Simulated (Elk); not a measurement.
# Which kernel shows the exciton? All-electron spectra of SrCl2 (Fm-3m), part 2 of 2

Can a cheap TDDFT kernel stand in for the Bethe-Salpeter equation in SrCl2 (Fm-3m)?

Elk 11.2.3 (patched build); PBE with a scissors shift, linear response and BSE, all-electron APW+lo. Known limits of the many-body steps: not at the basis limit; bindings not settled in the k mesh.

So far. Step 8 (Adiabatic LDA kernel): ε(0) = 2.52, tallest peak 5.08 at 9.96 eV. Step 10 (BSE): ε(0) = 1.90, tallest peak 7.67 at 7.36 eV; lowest state 6.561 eV.

**11. BSE, triplet (no exchange term)**

Level of this step: Bethe-Salpeter equation on PBE with a scissors shift, all-electron APW+lo (Elk).

elk.in

```
tasks
  185
  186
  187

xctype
  20

rgkmax
  7.0

gmaxvr
  14.0

lmaxo
  7

lorbcnd
  .true.

tshift
  .false.

ngridk
  4 4 4

vkloff
  0.05 0.15 0.25

nempty
  10

swidth
  0.00551

scissor
  0.07180

gmaxrf
  2.5

wplot
  330 100 0
  0.0 0.6070

optcomp
  1 1
  2 2
  3 3

nvbse
  4

ncbse
  4

hxbse
  .false.

sppath
  './'

avec
  -0.0000000000 6.5920261268 6.5920261268
  6.5920261268 0.0000000000 6.5920261268
  6.5920261268 6.5920261268 -0.0000000000

atoms
  2
  'Sr.in'
  1
  0.0000000000 0.0000000000 0.0000000000
  'Cl.in'
  2
  0.2500000000 0.2500000000 0.2500000000
  0.7500000000 0.7500000000 0.7500000000
```

Command:

```sh
$ OMP_NUM_THREADS=8 elk > log
```

Numbers of over 12 decimals in the logs are rounded to 6 here.

Output:

```text
┌─────────────────────────────────┐
│ Elk code version 11.2.3 started │
└─────────────────────────────────┘

Info(readinput): the functional depends on the density's gradient
 muffin-tin radial points multiplied by    2.00000
 (not where nrmtscf is given)

┌────────────────────┐
│ Current task : 185 │
└────────────────────┘

Info(writehmlbse): setting up BSE Hamiltonian matrix
Info(hmldbse): 1 of 64 k-points
Info(hmldbse): 2 of 64 k-points
[... further progress lines ...]

Info(writehmlbse): BSE Hamiltonian matrix written to HMLBSE.OUT

┌────────────────────┐
│ Current task : 186 │
└────────────────────┘
Info(writeevbse): diagonalising the BSE Hamiltonian matrix

Info(writeevbse):
 BSE eigenvectors and eigenvalues written to EVBSE.OUT
 BSE eigenvalues written to EIGVAL_BSE.OUT

┌────────────────────┐
│ Current task : 187 │
└────────────────────┘

Info(dielectric_bse):
 dielectric tensor written to EPSILON_BSE_ij.OUT
 for components
  i = 1, j = 1
  i = 2, j = 2
  i = 3, j = 3

┌──────────────────┐
│ Elk code stopped │
└──────────────────┘
```

Elapsed: 76 s, on 8 threads of Intel Xeon Platinum 8259CL at 2.50GHz (Skylake/Cascade Lake), shared host; peak memory 0.21 GiB; 9.5 min of CPU time.

The lowest triplet lies at 6.523 eV; without spin-orbit coupling triplets are dark, so no spectrum is read.

**12. BSE, no direct term**

Edit elk.in of step 11 so:

```diff
@@ -56,3 +56,3 @@
 
-hxbse
+hdbse
   .false.
```

Command:

```sh
$ OMP_NUM_THREADS=8 elk > log
```

Output:

```text
┌─────────────────────────────────┐
│ Elk code version 11.2.3 started │
└─────────────────────────────────┘

Info(readinput): the functional depends on the density's gradient
 muffin-tin radial points multiplied by    2.00000
 (not where nrmtscf is given)

┌────────────────────┐
│ Current task : 185 │
└────────────────────┘

Info(writehmlbse): setting up BSE Hamiltonian matrix
Info(hmlxbse): 1 of 64 k-points
Info(hmlxbse): 7 of 64 k-points
[... further progress lines ...]

Info(writehmlbse): BSE Hamiltonian matrix written to HMLBSE.OUT

┌────────────────────┐
│ Current task : 186 │
└────────────────────┘
Info(writeevbse): diagonalising the BSE Hamiltonian matrix

Info(writeevbse):
 BSE eigenvectors and eigenvalues written to EVBSE.OUT
 BSE eigenvalues written to EIGVAL_BSE.OUT

┌────────────────────┐
│ Current task : 187 │
└────────────────────┘

Info(dielectric_bse):
 dielectric tensor written to EPSILON_BSE_ij.OUT
 for components
  i = 1, j = 1
  i = 2, j = 2
  i = 3, j = 3

┌──────────────────┐
│ Elk code stopped │
└──────────────────┘
```

It took 36 s on 8 threads; peak memory 0.22 GiB.

ε(0) = 1.71, tallest peak 5.92 at 10.06 eV; lowest state 7.572 eV.

**13. BSE, fewer transitions**

Edit elk.in of step 12 so:

```diff
@@ -51,9 +51,6 @@
 nvbse
-  4
+  3
 
 ncbse
-  4
-
-hdbse
-  .false.
+  3
```

Command:

```sh
$ OMP_NUM_THREADS=8 elk > log
```

Output:

```text
┌─────────────────────────────────┐
│ Elk code version 11.2.3 started │
└─────────────────────────────────┘

Info(readinput): the functional depends on the density's gradient
 muffin-tin radial points multiplied by    2.00000
 (not where nrmtscf is given)

┌────────────────────┐
│ Current task : 185 │
└────────────────────┘

Info(writehmlbse): setting up BSE Hamiltonian matrix
Info(hmlxbse): 1 of 64 k-points
Info(hmlxbse): 3 of 64 k-points
[... further progress lines ...]

Info(writehmlbse): BSE Hamiltonian matrix written to HMLBSE.OUT

┌────────────────────┐
│ Current task : 186 │
└────────────────────┘
Info(writeevbse): diagonalising the BSE Hamiltonian matrix

Info(writeevbse):
 BSE eigenvectors and eigenvalues written to EVBSE.OUT
 BSE eigenvalues written to EIGVAL_BSE.OUT

┌────────────────────┐
│ Current task : 187 │
└────────────────────┘

Info(dielectric_bse):
 dielectric tensor written to EPSILON_BSE_ij.OUT
 for components
  i = 1, j = 1
  i = 2, j = 2
  i = 3, j = 3

┌──────────────────┐
│ Elk code stopped │
└──────────────────┘
```

Elapsed: 81 s, on 8 threads; peak memory 0.21 GiB.

ε(0) = 1.59, tallest peak 5.03 at 7.41 eV; lowest state 6.574 eV.

**14. BSE, beyond Tamm-Dancoff**

Edit elk.in of step 13 so:

```diff
@@ -51,6 +51,9 @@
 nvbse
-  3
+  4
 
 ncbse
-  3
+  4
+
+bsefull
+  .true.
```

Command:

```sh
$ OMP_NUM_THREADS=8 elk > log
```

Output:

```text
┌─────────────────────────────────┐
│ Elk code version 11.2.3 started │
└─────────────────────────────────┘

Info(readinput): the functional depends on the density's gradient
 muffin-tin radial points multiplied by    2.00000
 (not where nrmtscf is given)

┌────────────────────┐
│ Current task : 185 │
└────────────────────┘

Info(writehmlbse): setting up BSE Hamiltonian matrix
Info(hmlxbse): 1 of 64 k-points
Info(hmlxbse): 2 of 64 k-points
[... further progress lines ...]

Info(writehmlbse): BSE Hamiltonian matrix written to HMLBSE.OUT

┌────────────────────┐
│ Current task : 186 │
└────────────────────┘
Info(writeevbse): diagonalising the BSE Hamiltonian matrix

Info(writeevbse):
 BSE eigenvectors and eigenvalues written to EVBSE.OUT
 BSE eigenvalues written to EIGVAL_BSE.OUT

┌────────────────────┐
│ Current task : 187 │
└────────────────────┘

Info(dielectric_bse):
 dielectric tensor written to EPSILON_BSE_ij.OUT
 for components
  i = 1, j = 1
  i = 2, j = 2
  i = 3, j = 3

┌──────────────────┐
│ Elk code stopped │
└──────────────────┘
```

It took 3.5 min on 8 threads; peak memory 0.32 GiB; 20 min of CPU time.

ε(0) = 1.90, tallest peak 7.68 at 7.36 eV; lowest state 6.561 eV.

**15. BSE, more valence bands than there are**

Edit elk.in of step 14 so:

```diff
@@ -51,3 +51,3 @@
 nvbse
-  4
+  200
 
@@ -55,5 +55,2 @@
   4
-
-bsefull
-  .true.
```

Command:

```sh
$ OMP_NUM_THREADS=8 elk > log
```

Output:

```text
┌─────────────────────────────────┐
│ Elk code version 11.2.3 started │
└─────────────────────────────────┘

Info(readinput): the functional depends on the density's gradient
 muffin-tin radial points multiplied by    2.00000
 (not where nrmtscf is given)

┌────────────────────┐
│ Current task : 185 │
└────────────────────┘

Error(genidxbse): not enough valence states, reduce nvbse
```

Run time: 0.58 s. Hardware: 8 threads; peak memory 0.09 GiB.

The run stopped with an error after 0.58 s.

The program's words: Error(genidxbse): not enough valence states, reduce nvbse

The fault put into this input: more valence bands than there are.

**16. The spectra together**

All on the shifted 4×4×4 mesh, broadened by 0.15 eV. Times are wall times on 8 threads of Intel Xeon Platinum 8259CL at 2.50GHz (Skylake/Cascade Lake), shared host, good to a factor of about two. BSE times leave out the screening step.

| level | ε(0) | tallest peak (eV) | height | lowest state (eV) | binding (eV) | time |
| --- | --- | --- | --- | --- | --- | --- |
| independent particles | 2.72 | 9.91 | 6.56 | - | - | 3.5 s |
| RPA with local fields | 2.41 | 10.01 | 4.77 | - | - | 12 s |
| bootstrap kernel | 2.86 | 8.96 | 9.72 | - | - | 12 s |
| adiabatic LDA kernel | 2.52 | 9.96 | 5.08 | - | - | 13 s |
| BSE | 1.90 | 7.36 | 7.67 | 6.561 | 1.009 | 1.8 min |
| BSE, triplet (no exchange term) | - | - | - | 6.523 | 1.047 | 76 s |
| BSE, no direct term | 1.71 | 10.06 | 5.92 | 7.572 | -0.002 | 36 s |
| BSE, fewer transitions | 1.59 | 7.41 | 5.03 | 6.574 | 0.996 | 81 s |
| BSE, beyond Tamm-Dancoff | 1.90 | 7.36 | 7.68 | 6.561 | 1.009 | 3.5 min |

**17. What came out**

```
PBE gap               : 5.37 eV
TB09 gap              : 7.52 eV (loop not fully converged; the shift rests on it)
lowest exciton, BSE   : 6.56 eV (not settled in the k mesh)
kernel nearest to BSE : bootstrap kernel
```

In words: Judged by the weight under ε₂ up to 1 eV above the direct gap, bootstrap kernel comes nearest to BSE (50 % of it); the others hold 13 % (independent particles), 11 % (adiabatic LDA kernel) and 11 % (RPA with local fields). BSE puts the lowest exciton at 6.56 eV, 1.01 eV under the least direct gap on this mesh; one mesh cell's Coulomb term is 0.96 eV, so the binding is not shown settled. Local fields lower ε(0) from 2.72 to 2.41. BSE gives 1.90 from its narrow window of bands, against 1.71 without the direct term. No kernel puts its tallest peak under the direct gap; smaller peaks under it are not judged by this test. The variant «triplet (no exchange term)» moves the lowest state by −0.038 eV. The variant «no direct term» moves the lowest state by +1.011 eV. The variant «fewer transitions» moves the lowest state by +0.013 eV. The variant «beyond Tamm-Dancoff» moves the lowest state by under 1 meV. The mesh is coarse and the basis for empty states light, so peak shapes are jagged and only trends between levels carry over. The shifted mesh breaks the symmetry, so axes that should agree can differ.

[Paths, hosts, dates, memory and timing lines, banners, echoed tables and standing remarks are left out of the program output.]

[Logs are printed without paths, hosts, clocks, repeated set-up lines and the standing remarks that a program may print on its own settings, such as how far it seeks lower states.]

[Runs of the session that timed out or met a known fault of the program may be left out.]

[Hosts, paths, dates, database ids (printed as entryN), source tags and the programs' standing remarks are cut or masked in the printed files.]
